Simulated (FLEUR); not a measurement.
## How the functional moves the magnetism of MnPt3

One start of MnPt3 is run at each set of the functional.

Program: FLEUR MaX-R8.1. Level of theory: several functionals; all-electron FLAPW, Dirac cores, scalar-relativistic bands. Results are calculated unless marked as measured.

### 1. The starting structure

The structure is cubic, space group Pm-3m (No. 221). Conventional cell: a = 3.900 Å, b = 3.900 Å, c = 3.900 Å, α = 90.00°, β = 90.00°, γ = 90.00°. Nearest to Mn lie 12 Pt at 2.76 Å. Nearest to Pt lie 4 Mn at 2.76 Å and 8 Pt at 2.76 Å. Farther neighbours are not listed.

### 2. Set 1 (LDA (VWN)), start ferro +

Each set takes another functional on the same cell and mesh.

inpgen writes inp.xml from crystal.txt; cutoffs, mixing, functional, smearing and local orbitals are then set in the file. The k list default-1 (kpts.xml, not shown) is a Γ-centred 8×8×8 mesh; where the ranks do not divide the number of points, some are split in two of half the weight.

File inp.xml:

```
<?xml version="1.0" encoding="UTF-8" standalone="no"?>
<fleurInput fleurInputVersion="0.39">
   <comment>
      MnPt3
   </comment>
   <calculationSetup>
      <cutoffs Kmax="3.6" Gmax="10.8" GmaxXC="10.8" numbands="0"/>
      <scfLoop itmax="90" minDistance="0.00002" maxIterBroyd="40" imix="Anderson" alpha="0.05" precondParam="0.0" spinf="2.0" sdNocoIR="T"/>
      <coreElectrons ctail="T" frcor="F" kcrel="0" coretail_lmax="0"/>
      <xcFunctional name="vwn" relativisticCorrections="F"/>
      <magnetism jspins="2"/>
      <soc l_soc="F" theta="0.0" phi="0.0" spav="F"/>
      <expertModes spex="0" secvar="F"/>
      <geometryOptimization l_f="F" forcealpha="1.0" forcemix="BFGS" epsdisp="0.00001" epsforce="0.00001"/>
      <ldaU l_linMix="F" mixParam="0.05" spinf="1.0"/>
   </calculationSetup>
   <cell>
      <bzIntegration valenceElectrons="63.0" mode="hist" fermiSmearingEnergy="0.00110248">
         <kPointListSelection listName="default-1"/>
         <xi:include xmlns:xi="http://www.w3.org/2001/XInclude" href="kpts.xml"> </xi:include>
      </bzIntegration>
      <xi:include xmlns:xi="http://www.w3.org/2001/XInclude" href="sym.xml"> </xi:include>
      <bulkLattice scale="1.0">
         <bravaisMatrix>
            <row-1>    7.3699318859399998     0.0000000000000000     0.0000000000000000</row-1>
            <row-2>    0.0000000000000000     7.3699318859399998     0.0000000000000000</row-2>
            <row-3>    0.0000000000000000     0.0000000000000000     7.3699318859399998</row-3>
         </bravaisMatrix>
      </bulkLattice>
   </cell>
   <atomSpecies>
      <species name="Manganese 3.500" element="Mn" atomicNumber="25">
         <mtSphere radius="2.54" gridPoints="839" logIncrement="0.015"/>
         <atomicCutoffs lmax="10" lnonsphr="8"/>
         <electronConfig flipSpins="F">
            <coreConfig>(1s1/2) (2s1/2) (2p1/2) (2p3/2)</coreConfig>
            <valenceConfig>(3s1/2) (3p1/2) (3p3/2) (4s1/2) (3d3/2) (3d5/2)</valenceConfig>
            <stateOccupation state="(3d3/2)" spinUp="1.25" spinDown="0.75"/>
            <stateOccupation state="(3d5/2)" spinUp="3.0" spinDown="0.0"/>
         </electronConfig>
         <energyParameters s="4" p="4" d="3" f="4"/>
         <lo type="SCLO" l="0" n="3" eDeriv="0"/>
         <lo type="SCLO" l="1" n="3" eDeriv="0"/>
      </species>
      <species name="Platinum (Pt)" element="Pt" atomicNumber="78">
         <mtSphere radius="2.54" gridPoints="839" logIncrement="0.016"/>
         <atomicCutoffs lmax="10" lnonsphr="8"/>
         <electronConfig flipSpins="F">
            <coreConfig>(1s1/2) (2s1/2) (2p1/2) (2p3/2) (3s1/2) (3p1/2) (3p3/2) (4s1/2) (3d3/2) (3d5/2) (4p1/2) (4p3/2) (5s1/2) (4d3/2) (4d5/2) (4f5/2) (4f7/2)</coreConfig>
            <valenceConfig>(5p1/2) (5p3/2) (6s1/2) (5d3/2) (5d5/2)</valenceConfig>
            <stateOccupation state="(6s1/2)" spinUp="0.500000" spinDown="0.500000"/>
            <stateOccupation state="(5d3/2)" spinUp="1.800000" spinDown="1.800000"/>
            <stateOccupation state="(5d5/2)" spinUp="2.700000" spinDown="2.700000"/>
         </electronConfig>
         <energyParameters s="6" p="6" d="5" f="5"/>
         <lo type="SCLO" l="1" n="5" eDeriv="0"/>
      </species>
   </atomSpecies>
   <atomGroups>
      <atomGroup species="Manganese 3.500">
         <relPos label="                   1">.0000000000 .0000000000 .0000000000</relPos>
         <force calculate="T" relaxXYZ="TTT"/>
      </atomGroup>
      <atomGroup species="Platinum (Pt)">
         <relPos label="                   2">.0000000000 1.000/2.000 1.000/2.000</relPos>
         <relPos label="                   3">1.000/2.000 .0000000000 1.000/2.000</relPos>
         <relPos label="                   4">1.000/2.000 1.000/2.000 .0000000000</relPos>
         <force calculate="T" relaxXYZ="TTT"/>
      </atomGroup>
   </atomGroups>
   <output dos="F" band="F" slice="F">
      <bandDOS minEnergy="-.5*Htr" maxEnergy="0.5*Htr" sigma="0.015" storeEVData="T"/>
      <plotting iplot="0" polar="F">
         <plot TwoD="T" vec1="  1.0  0.0  0.0" vec2="  0.0  1.0  0.0" vec3="  0.0  0.0  1.0" zero="  0.0  0.0  0.0" file="plot"/>
      </plotting>
      <moessbauerParams electricFieldGradient="F" isomerShift="F" coreHyperfine="F" valenceHyperfine="F"/>
   </output>
</fleurInput>
```

File crystal.txt:

```
MnPt3
&input film=F cartesian=F /
3.90000000000  0.00000000000  0.00000000000
0.00000000000  3.90000000000  0.00000000000
0.00000000000  0.00000000000  3.90000000000
1.8897261246
1.0 1.0 1.0

4
25 0.00000000000  0.00000000000  0.00000000000 : 3.500
78 0.00000000000  0.50000000000  0.50000000000
78 0.50000000000  0.00000000000  0.50000000000
78 0.50000000000  0.50000000000  0.00000000000

&kpt div1=8 div2=8 div3=8 gamma=T /
```

Command:

```console
> OMP_NUM_THREADS=1 inpgen -f crystal.txt > inpgen.log  # inp.xml is then edited as shown
> OMP_NUM_THREADS=1 mpirun -n 4 fleur_MPI > fleur.log
```

What it wrote:

```text
Welcome to FLEUR        (www.flapw.de)
      MaX-Release 8.1          (www.max-centre.eu)

 ========== k-point set info ==========
 Selected k-point list: default-1
 k-point list type: mesh
 0 x 0 x 0
 Number of k points: 36

 ------------Calculation Setup---------------------------
 Number of MPI-tasks      :            4
 Number of PE/node        :            4
 Number of OMP-threads    :            1
 k-points in parallel     :            4
 pe's per k-point         :            1
 No of k-point loops      :            9
 Eigenvalue solver        :       lapack
 Number of basis functions:          348
 Approximate size of matrices (H+S) per k-point:         0.002 GB
 --------------------------------------------------------
 Iteration:     1   Distance:      32.32711816 me/bohr^3
 Iteration:     2   Distance:      15.97935797 me/bohr^3
 Iteration:     3   Distance:      13.48861051 me/bohr^3
 Iteration:     4   Distance:       9.10938863 me/bohr^3
 Iteration:     5   Distance:       5.53910299 me/bohr^3
 Iteration:     6   Distance:       5.30375305 me/bohr^3
 Iteration:     7   Distance:       2.97939970 me/bohr^3
 Iteration:     8   Distance:       1.74764333 me/bohr^3
 Iteration:     9   Distance:       1.63905398 me/bohr^3
 Iteration:    10   Distance:       0.87932317 me/bohr^3
 Iteration:    11   Distance:       0.79236371 me/bohr^3
 Iteration:    12   Distance:       0.31512457 me/bohr^3
 Iteration:    13   Distance:       0.24950200 me/bohr^3
 Iteration:    14   Distance:       0.08323252 me/bohr^3
 Iteration:    15   Distance:       0.04111778 me/bohr^3
 Iteration:    16   Distance:       0.02530058 me/bohr^3
 Iteration:    17   Distance:       0.01319092 me/bohr^3
 Iteration:    18   Distance:       0.00916534 me/bohr^3
 Iteration:    19   Distance:       0.00209394 me/bohr^3
 Iteration:    20   Distance:       0.00012205 me/bohr^3
 Iteration:    21   Distance:       0.00011323 me/bohr^3
 Iteration:    22   Distance:       0.00003185 me/bohr^3
 Iteration:    23   Distance:       0.00002814 me/bohr^3
 Iteration:    24   Distance:       0.00000201 me/bohr^3

 ********************************************************************
 Run finished successfully
 Stop message:
   all done
 ********************************************************************

--- out.xml (last complete iteration) ---
<iteration numberForCurrentRun="   24" overallNumber="   24">
         [... left out ...]
         <bandgap value="0.0230630568" units="eV"/>
         <sumValenceSingleParticleEnergies value="-28.3898873822" units="Htr"/>
         <FermiEnergy value="0.4322856540" units="Htr"/>
         <valenceDensity>
            <mtCharges spin="1">
               <mtCharge atomType="1" total="8.9496114" s="1.2135119" p="3.2438087" d="4.4500757" f="0.0311660"/>
               <mtCharge atomType="2" total="7.4311082" s="0.2688600" p="3.2028434" d="3.9171500" f="0.0323310"/>
            </mtCharges>
            <mtCharges spin="2">
               <mtCharge atomType="1" total="5.2141463" s="1.1967715" p="3.2131108" d="0.7637960" f="0.0298174"/>
               <mtCharge atomType="2" total="7.2898370" s="0.2827092" p="3.2221867" d="3.7485497" f="0.0278677"/>
            </mtCharges>
            <spinDependentCharge spin="1" total="33.5808224" interstitial="2.3378865" mtSpheres="31.2429359"/>
            <spinDependentCharge spin="2" total="29.4191776" interstitial="2.3355203" mtSpheres="27.0836573"/>
            <totalCharge value="63.0000000000"/>
         </valenceDensity>
         [... left out ...]
         <magneticMomentsInMTSpheres units="muBohr">
            <globalMagMoment atomType="1" vec="0.00000   0.00000   3.73547"/>
            <localMagMoment atomType="1" vec="0.00000   0.00000   3.73547"/>
            <globalMagMoment atomType="2" vec="0.00000   0.00000   0.14127"/>
            <localMagMoment atomType="2" vec="0.00000   0.00000   0.14127"/>
         </magneticMomentsInMTSpheres>
         [... left out ...]
         <totalEnergy value="   -56466.0369127959" units="Htr">
            <sumOfEigenvalues value="   -34628.3157591039">
               <coreElectrons value="-34599.9258717217"/>
               <valenceElectrons value="-28.3898873822"/>
            </sumOfEigenvalues>
            <densityCoulombPotentialIntegral value="-97628.6891911815"/>
            <densityEffectivePotentialIntegral value="-99077.0138087546"/>
            <chargeDenXCDenIntegral value="-1091.1485946980"/>
            <FockExchangeEnergyValence value="0.0000000000"/>
            <FockExchangeEnergyCore value="0.0000000000"/>
         [... left out ...]
            <tkbTimesEntropy value="0.0002448275"/>
            <freeEnergy value="-56466.0371576234"/>
            <extrapolationTo0K value="-56466.0370352097"/>
         </totalEnergy>
         <densityConvergence units="me/bohr^3">
            <chargeDensity spin="1" distance="0.0000012581"/>
            <chargeDensity spin="2" distance="0.0000008114"/>
            <overallChargeDensity distance="0.0000006515"/>
            <spinDensity distance="0.0000020144"/>
         </densityConvergence>
      </iteration>
```

Run time: 47 s. Hardware: 4 MPI ranks of Arm Neoverse V1, shared host; peak memory 0.24 GiB.

Spin moment in the muffin-tin sphere by atom:

```tsv
atom	spin moment in the muffin-tin sphere (μB)
Mn1	3.74
Pt2	0.14
Pt3	0.14
Pt4	0.14
```

This step gave:

```yaml
free_energy: -1536519.1469 eV
program_s_band_gap_on_this_mesh_in_a_metal_only_a_level_spacing: 0.02306 eV
magnetization: 4.162 μB
final_state: ferromagnetic
```

After 24 cycles the largest moment stands at 3.74 μB.

### 3. Set 2 (PBE), start ferro +

Changes to inp.xml since step 2:

```diff
@@ -9,3 +9,3 @@
       <coreElectrons ctail="T" frcor="F" kcrel="0" coretail_lmax="0"/>
-      <xcFunctional name="vwn" relativisticCorrections="F"/>
+      <xcFunctional name="pbe" relativisticCorrections="F"/>
       <magnetism jspins="2"/>
```

crystal.txt is that of step 2.

What it wrote:

```text
[banner, memory and clock lines left out]
Welcome to FLEUR        (www.flapw.de)
      MaX-Release 8.1          (www.max-centre.eu)

 ========== k-point set info ==========
 Selected k-point list: default-1
 k-point list type: mesh
 0 x 0 x 0
 Number of k points: 36

 [... set-up left out ...]
 Iteration:     1   Distance:      30.81377541 me/bohr^3
 Iteration:     2   Distance:      15.66341622 me/bohr^3
 Iteration:     3   Distance:      13.14432198 me/bohr^3
 Iteration:     4   Distance:       9.61131144 me/bohr^3
 Iteration:     5   Distance:       5.94346051 me/bohr^3
 Iteration:     6   Distance:       5.16597919 me/bohr^3
 Iteration:     7   Distance:       6.09251871 me/bohr^3
 Iteration:     8   Distance:       2.47549997 me/bohr^3
[... lines left out ...]
 Iteration:    18   Distance:       0.03297830 me/bohr^3
 Iteration:    19   Distance:       0.00585565 me/bohr^3
 Iteration:    20   Distance:       0.00590182 me/bohr^3
 Iteration:    21   Distance:       0.00038947 me/bohr^3
 Iteration:    22   Distance:       0.00033047 me/bohr^3
 Iteration:    23   Distance:       0.00001783 me/bohr^3

 ********************************************************************
 Run finished successfully
 Stop message:
   all done
 ********************************************************************

--- out.xml (last complete iteration) ---
<iteration numberForCurrentRun="   23" overallNumber="   23">
         [... left out ...]
         <bandgap value="0.0000000000" units="eV"/>
         <sumValenceSingleParticleEnergies value="-27.7291498976" units="Htr"/>
         <FermiEnergy value="0.4447948252" units="Htr"/>
         [... left out ...]
         <magneticMomentsInMTSpheres units="muBohr">
            <globalMagMoment atomType="1" vec="0.00000   0.00000   3.82403"/>
            <globalMagMoment atomType="2" vec="0.00000   0.00000   0.13485"/>
         </magneticMomentsInMTSpheres>
         [... left out ...]
         <totalEnergy value="   -56498.8906492257" units="Htr">
            <sumOfEigenvalues value="   -34647.0771442136">
               <coreElectrons value="-34619.3479943159"/>
               <valenceElectrons value="-27.7291498976"/>
            </sumOfEigenvalues>
         [... left out ...]
            <freeEnergy value="-56498.8908690154"/>
            <extrapolationTo0K value="-56498.8907591205"/>
         </totalEnergy>
         <densityConvergence units="me/bohr^3">
            <chargeDensity spin="1" distance="0.0000071431"/>
            <chargeDensity spin="2" distance="0.0000128585"/>
            <overallChargeDensity distance="0.0000107168"/>
            <spinDensity distance="0.0000178292"/>
         </densityConvergence>
      </iteration>
```

The job ended after 49 s (4 MPI ranks; peak memory 0.26 GiB).

Spin moment in the muffin-tin sphere by atom:

```tsv
atom	spin moment in the muffin-tin sphere (μB)
Mn1	3.82
Pt2	0.13
Pt3	0.13
Pt4	0.13
```

Read from the output:

* free energy: -1537413.1419 eV
* program's band gap on this mesh (in a metal only a level spacing): 0 eV
* magnetization: 4.196 μB
* final state: ferromagnetic

The largest moment moves by +0.09 μB from set 1, at 1.0 times its CPU time.

### 4. Set 3 (PBEsol), start ferro +

Changes to inp.xml since step 3:

```diff
@@ -9,3 +9,3 @@
       <coreElectrons ctail="T" frcor="F" kcrel="0" coretail_lmax="0"/>
-      <xcFunctional name="pbe" relativisticCorrections="F"/>
+      <xcFunctional name="PBEs" relativisticCorrections="F"/>
       <magnetism jspins="2"/>
```

crystal.txt is that of step 3.

What it wrote:

```text
[banner, memory and clock lines left out]
Welcome to FLEUR        (www.flapw.de)
      MaX-Release 8.1          (www.max-centre.eu)

 ========== k-point set info ==========
 Selected k-point list: default-1
 k-point list type: mesh
 0 x 0 x 0
 Number of k points: 36

 [... set-up left out ...]
 Iteration:     1   Distance:      31.12460871 me/bohr^3
 Iteration:     2   Distance:      16.29201821 me/bohr^3
 Iteration:     3   Distance:      13.60710279 me/bohr^3
 Iteration:     4   Distance:       9.71321503 me/bohr^3
 Iteration:     5   Distance:       6.06615501 me/bohr^3
[...]
<sumOfEigenvalues value="   -34638.0616623250">
               <coreElectrons value="-34610.0236437254"/>
               <valenceElectrons value="-28.0380185996"/>
            </sumOfEigenvalues>
         [... left out ...]
            <freeEnergy value="-56482.3462033540"/>
            <extrapolationTo0K value="-56482.3460911866"/>
         </totalEnergy>
         <densityConvergence units="me/bohr^3">
            <chargeDensity spin="1" distance="0.0000007354"/>
            <chargeDensity spin="2" distance="0.0000012824"/>
            <overallChargeDensity distance="0.0000013745"/>
            <spinDensity distance="0.0000015752"/>
         </densityConvergence>
      </iteration>
```

Run time: 51 s. Hardware: 4 MPI ranks; peak memory 0.26 GiB; 3.4 min of CPU time.

Numbers from this step:

| Quantity | Value |
| --- | --- |
| free energy | -1536962.9386 eV |
| program's band gap on this mesh (in a metal only a level spacing) | 0 eV |
| magnetization | 4.187 μB |
| final state | ferromagnetic |
| largest moment | 3.804 μB |

The largest moment moves by -0.02 μB from set 2, at 1.0 times its CPU time.

### 5. Set 4 (revPBE), start ferro +

Changes to inp.xml since step 4:

```diff
@@ -9,3 +9,3 @@
       <coreElectrons ctail="T" frcor="F" kcrel="0" coretail_lmax="0"/>
-      <xcFunctional name="PBEs" relativisticCorrections="F"/>
+      <xcFunctional name="rpbe" relativisticCorrections="F"/>
       <magnetism jspins="2"/>
```

crystal.txt is that of step 4.

What it wrote:

```text
[banner, memory and clock lines left out]
Welcome to FLEUR        (www.flapw.de)
      MaX-Release 8.1          (www.max-centre.eu)

 ========== k-point set info ==========
 Selected k-point list: default-1
 k-point list type: mesh
 0 x 0 x 0
 Number of k points: 36

 [... set-up left out ...]
 Iteration:     1   Distance:      30.45994339 me/bohr^3
 Iteration:     2   Distance:      15.64938671 me/bohr^3
 Iteration:     3   Distance:      13.12153876 me/bohr^3
 Iteration:     4   Distance:       9.63640615 me/bohr^3
 Iteration:     5   Distance:       5.77298501 me/bohr^3
[...]
<sumOfEigenvalues value="   -34646.8633286630">
               <coreElectrons value="-34619.2481867928"/>
               <valenceElectrons value="-27.6151418702"/>
            </sumOfEigenvalues>
         [... left out ...]
            <freeEnergy value="-56500.1011496654"/>
            <extrapolationTo0K value="-56500.1010376598"/>
         </totalEnergy>
         <densityConvergence units="me/bohr^3">
            <chargeDensity spin="1" distance="0.0000032538"/>
            <chargeDensity spin="2" distance="0.0000027105"/>
            <overallChargeDensity distance="0.0000051608"/>
            <spinDensity distance="0.0000030387"/>
         </densityConvergence>
      </iteration>
```

Wall time 51 s (4 MPI ranks); peak memory 0.25 GiB; 3.4 min of CPU time.

Numbers from this step:

```
free energy                                                       : -1537446.0753 eV
program's band gap on this mesh (in a metal only a level spacing) : 0 eV
magnetization                                                     : 4.202 μB
final state                                                       : ferromagnetic
largest moment                                                    : 3.850 μB
```

The largest moment moves by +0.05 μB from set 3, at 1.0 times its CPU time.

### 6. Set 5 (Wu-Cohen GGA), start ferro +

Changes to inp.xml since step 5:

```diff
@@ -9,3 +9,3 @@
       <coreElectrons ctail="T" frcor="F" kcrel="0" coretail_lmax="0"/>
-      <xcFunctional name="rpbe" relativisticCorrections="F"/>
+      <xcFunctional name="wc" relativisticCorrections="F"/>
       <magnetism jspins="2"/>
```

crystal.txt is that of step 5.

What it wrote:

```text
[banner, memory and clock lines left out]
Welcome to FLEUR        (www.flapw.de)
      MaX-Release 8.1          (www.max-centre.eu)

 ========== k-point set info ==========
 Selected k-point list: default-1
 k-point list type: mesh
 0 x 0 x 0
 Number of k points: 36

 [... set-up left out ...]
 Iteration:     1   Distance:      32.65228096 me/bohr^3
 Iteration:     2   Distance:      15.99959343 me/bohr^3
 Iteration:     3   Distance:      13.50380813 me/bohr^3
 Iteration:     4   Distance:       9.53011170 me/bohr^3
 Iteration:     5   Distance:       5.94294826 me/bohr^3
[...]
<sumOfEigenvalues value="   -34646.8074521221">
               <coreElectrons value="-34618.7939327056"/>
               <valenceElectrons value="-28.0135194166"/>
            </sumOfEigenvalues>
         [... left out ...]
            <freeEnergy value="-56494.8993284013"/>
            <extrapolationTo0K value="-56494.8992171462"/>
         </totalEnergy>
         <densityConvergence units="me/bohr^3">
            <chargeDensity spin="1" distance="0.0000012844"/>
            <chargeDensity spin="2" distance="0.0000010302"/>
            <overallChargeDensity distance="0.0000019332"/>
            <spinDensity distance="0.0000012979"/>
         </densityConvergence>
      </iteration>
```

It took 51 s on 4 MPI ranks; peak memory 0.25 GiB.

Read from the output:

| Quantity | Value |
| --- | --- |
| free energy | -1537304.5266 eV |
| program's band gap on this mesh (in a metal only a level spacing) | 0 eV |
| magnetization | 4.184 μB |
| final state | ferromagnetic |
| largest moment | 3.806 μB |

The largest moment moves by -0.04 μB from set 4, at 1.0 times its CPU time.

(Part 1 of 2 ends here.)

[Logs and program files are shortened in this print: banners, set-up blocks, solver, clock and traceback lines can be left out without a mark of their own.]

[Logs are printed without paths, hosts, clocks, repeated set-up lines and the standing remarks that a program may print on its own settings, such as how far it seeks lower states.]

[Hosts, paths, dates, database ids (printed as entryN), source tags and the programs' standing remarks are cut or masked in the printed files.]

[Where a cell is said to come from a database of computed structures, the database is the Materials Project.]
